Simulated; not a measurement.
# Predicting a coupling of MnS from a short series in isotropic strain

How does one exchange coupling of MnS follow strain? One row of the series is withheld as a test of the fit.

Main program and level: unnamed code; PBEsol with U = 4 eV on Mn d; plane-wave spin-polarised DFT, collinear, PAW, exchange couplings from one run's states; PAW set soft_1.

In doubt: couplings from runs with rigid moments are approximate, which bears on exchange couplings and what follows from them; warnings of the run leave room for a lower electronic state (in some of the runs), so energies may not be the lowest and differences between runs may mislead.

### 1. The structure

Symmetry: R-3m, No. 166, trigonal system. The conventional cell has a = 3.660 Å, b = 3.660 Å, c = 8.913 Å, α = 90.00°, β = 90.00°, γ = 120.00°. Nearest to Mn lie 6 S at 2.58 Å. Nearest to S lie 6 Mn at 2.58 Å. Farther neighbours and most contacts between anions are not listed.

### 2. The reference run

File input.yaml:

```yaml
crystal:
  lattice:
    - [1.8299960137, 1.0565486912, 5.9418405555]
    - [-1.8299960137, 1.0565486912, 5.9418405555]
    - [0.0, -2.1130973823, 5.9418405555]
  atoms:
    - { symbol: Mn, position: [0.0, 0.0, 0.0], spin: 4.4 }
    - { symbol: Mn, position: [0.5, 0.5, 0.5], spin: -4.4 }
    - { symbol: S, position: [0.74999955, 0.74999955, 0.74999955] }
    - { symbol: S, position: [0.25000045, 0.25000045, 0.25000045] }
magnetization:
  spin_polarized: true
kpoints:
  mp_grid: { grid: [10, 10, 10] }
  band_path:
    path:
      - [0.0, 0.0, 0.0]
      - [0.5, 0.5, 0.5]
      - [0.812254538, 0.187745462, 0.5]
      - [0.5, -0.187745462, 0.187745462]
      - [0.5, 0.0, 0.0]
      - [0.0, 0.0, 0.0]
      - [0.343872731, -0.343872731, 0.0]
    npoints: 11
hamiltonian:
  xc: pbesol
  hubbard:
    sites: [{ species: Mn, l: d, u_eff: 4.0, starting_ns: occupation_matrices }]
    projectors: ortho-atomic
  pseudopotentials: { kind: paw, paw: { folder: soft_1 }, xc_functional: pbe }
scf:
  occupations: { method: fermi_dirac, width: 0.05 }
  lower_state_search: "off"
output:
  write_bands: true
  eigenstates:
    nscf_kmesh: { grid: [10, 10, 10] }
    top_band: c42
    exchange_couplings: { magnetic: [{ species: Mn }], moments: rigid }
checkpoint:
  read: ground.run
```

Command:

```
$ dft run input.yaml --threads 4 --pin off --max-ram 8192MiB --backend cpu --events-out ev --progress --plain --runs-dir out
```

Numbers of over 12 decimals in the logs are rounded to 6 here.

The log of the run:

```text
[...]
k-point 1 ↑: bands = [... 17 lower, 8.5566, 8.6481, 8.9950, 9.2789, 12.8510, 12.9940, 13.0867, 13.4271, ... 6 higher]
  k-point 2 ↑: bands = [... 17 lower, 7.6684, 8.2937, 8.9893, 9.1837, 12.7404, 12.8380, 13.3281, 13.4755, ... 6 higher]
  k-point 115 ↓: bands = [... 17 lower, 8.1013, 8.1013, 9.7949, 9.7949, 12.6499, 12.8378, 12.8378, 13.5595, ... 6 higher]
Occupation matrices written to <dir>
[key lines of the parts left out:]
SCF converged after 12 iterations
Magnetization: 0.0000 μB (21.0000 up, 21.0000 down)
Free energy (F): -9507.372686 eV
Fermi energy:    10.876967 eV
```

Elapsed: 44 s, on 4 threads of Intel Xeon 6975P-C (Granite Rapids), shared host; peak memory 1.1 GiB.

The state is antiferromagnetic, the couplings are taken by the formula for rigid moments, and E = −Σ J_ij e_i·e_j over ordered pairs of unit vectors. The series follows the Mn–Mn pairs at 5.17 Å that are the strongest in this run. The other runs scale the cell and the atoms with it by 1 + ε, without relaxing, and converge the same order anew.

### 3. The series

| strain ε (%) | J (meV) | mean-field temperature (K) | largest moment (μB) | cheapest rotation on the mesh | gap |
| --- | --- | --- | --- | --- | --- |
| -4 | -6.908 | 292 | 4.23 | not negative | open |
| -2 | -5.179 | 214 | 4.31 | not negative | open |
| -1 | -4.43 | 182 | 4.35 | not negative | open |
| 0 | -3.755 | 153 | 4.38 | not negative | open |
| +1 | ? | ? | ? | ? | ? |
| +2 | -2.617 | 103 | 4.45 | not negative | open |
| +4 | -1.743 | 65.8 | 4.50 | not negative | open |

The cheapest rotation is the lowest energy of a small turn of the moments; a negative one marks a state that is not the lowest by its couplings. Wanted: J at strain ε = +1 %.

### 4. The fit

J is a net of several terms, and no law is assured; as a first guess try a power of the distance, |J| ∝ d^(−n), a straight line of ln|J| against ln(1 + ε): ln|J| = a + b ln(1 + ε), with n = −b.

| x = ln(1 + ε) | y = ln\|J\| | x − x̄ | y − ȳ | fit |
| --- | --- | --- | --- | --- |
| -0.04082 | 1.933 | -0.0388 | 0.615 | 1.987 |
| -0.02020 | 1.645 | -0.0182 | 0.327 | 1.631 |
| -0.01005 | 1.488 | -0.00804 | 0.171 | 1.456 |
| 0 | 1.323 | 0.00201 | 0.00535 | 1.283 |
| 0.01980 | 0.9620 | 0.0218 | -0.356 | 0.9418 |
| 0.03922 | 0.5556 | 0.0412 | -0.762 | 0.6071 |

With x̄ = -0.002009 and ȳ = 1.318, least squares gives b = Σ(x − x̄)(y − ȳ)/Σ(x − x̄)² = -17.24 and a = ȳ − b x̄ = 1.283. At x = 0.009950 the line gives y = 1.112, so J = -3.04 meV.

### 5. What came out

- J predicted by the fit: -3.04 meV
- J of the withheld run: -3.15 meV
- mean-field temperature of the withheld run: 126 K
- largest moment of the withheld run: 4.41 μB
- its cheapest rotation and gap: not negative, open

What this shows: The fit predicts -3.04 meV, and the withheld run gave -3.15 meV: a miss of 3.6 %. The line holds the rows used within 6 % of J. No exponent is read from so poor a fit. In 3 of the 7 runs the program gave no Tyablikov temperature (mean unsettled). At constrained moments the reference run gives -2.92 meV for these pairs.

**Limits.** Leaving out the upper third of the empty bands moves the rigid couplings by up to 19 % in these runs, a measure of how firm the rows are. Computed site moments are counted inside spheres whose size follows the cell. Couplings at rigid moments can miss size and sign. Atoms were strained with the cell and not relaxed. Temperatures are mean-field values for classical spins, which lie above the model's own transition. Against total energies, these couplings put the other orders at 0.89 meV («antiferro q=(0,1/2,1/2) +−−+», self-consistent 0.74), 18 meV («antiferro q=(0,0,1/2) +−+−», self-consistent 17), 40 meV («antiferro q=(0,1/2,1/2) +−+−», self-consistent 43) and 65 meV («ferro ++», self-consistent 64) a magnetic atom above «antiferro +−» (free energies at a smearing of 0.05 eV; pairs out to 11.5 Å, the last 1 Å of which moves the sums by up to 0.48 meV; q in fractions of the reciprocal vectors of the smallest cell). The cell is a computed entry of a database, at its computed volume; whether it is the phase that this substance takes at low temperature was not checked, so the results belong to this structure alone. The program's own search for lower states was off in the run that this rests on.

[Logs and program files are shortened in this print: banners, set-up blocks, solver, clock and traceback lines can be left out without a mark of their own.]

[Logs are printed without paths, hosts, clocks, repeated set-up lines and the standing remarks that a program may print on its own settings, such as how far it seeks lower states.]

[Hosts, paths, dates, database ids (printed as entryN), source tags and the programs' standing remarks are cut or masked in the printed files.]

[Where a cell is said to come from a database of computed structures, the database is the Materials Project.]
